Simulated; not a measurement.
Entries from a set of simulations; values are calculated unless marked as measured.

## TiSi: parallel and opposed starts

It takes space group Pmm2 (No. 25, orthorhombic). Conventional cell: a = 3.618 Å, b = 6.492 Å, c = 4.973 Å, α = 90.00°, β = 90.00°, γ = 90.00°. Nearest to Ti lie 6 Si at 2.31 to 2.54 Å. Ti has 6 Si at 2.51 to 2.58 Å nearest. Nearest to Ti lie 6 Si at 2.44 to 2.81 Å. Ti has 6 Si at 2.41 to 2.63 Å nearest. Nearest to Si lie 6 Ti at 2.41 to 2.58 Å. Si has 6 Ti at 2.31 to 2.81 Å and 1 Si at 2.75 Å nearest. Farther neighbours are not listed.

```
Ti Si
1.0
     3.61800    0.00000    0.00000
     0.00000    6.49200    0.00000
     0.00000    0.00000    4.97300
Ti Si
4 4
Direct
  0.00000 0.50000 0.00000
  0.50000 0.50000 0.50000
  0.50000 0.00000 0.50000
  0.00000 0.00000 0.00000
  0.00000 0.76600 0.62500
  0.00000 0.23400 0.62500
  0.50000 0.28800 0.07800
  0.50000 0.71200 0.07800
```

```
method                    : PBEsol; plane-wave spin-polarised DFT, collinear, default PAW files, self-consistent single point (and 1 further level or step)
program                   : unnamed code
settings of one run       : cutoff 420 eV, 10×6×8 k-mesh, Fermi-Dirac occupations, smearing width 0.15 eV, search for lower states off, start orbitals atoms, PAW set soft 2
cost                      : 2 runs, 2.4 min in all on 4 threads of Arm Neoverse V1, shared host (the runs of this entry)
notes                     : The program’s warnings: seeded moment not kept. Functional: PBEsol. The cell is a database entry; whether it is the phase that this substance takes at low temperature was not checked, so the results belong to this structure alone. The program’s own search for lower states was off in the run that this rests on.
lowest state found        : non-magnetic
starts that kept a moment : 0 of 2
```

None of the 2 starts keeps a moment, so these runs find no magnetism at this level; orders in larger cells may still exist. The runs' energies spread over under 0.001 meV an atom.

[Logs and program files are shortened in this print: banners, set-up blocks, solver, clock and traceback lines can be left out without a mark of their own.]

[Logs are printed without paths, hosts, clocks, repeated set-up lines and the standing remarks that a program may print on its own settings, such as how far it seeks lower states.]

[Hosts, paths, dates, database ids (printed as entryN), source tags and the programs' standing remarks are cut or masked in the printed files.]

[Where a cell is said to come from a database of computed structures, the database is the Materials Project.]
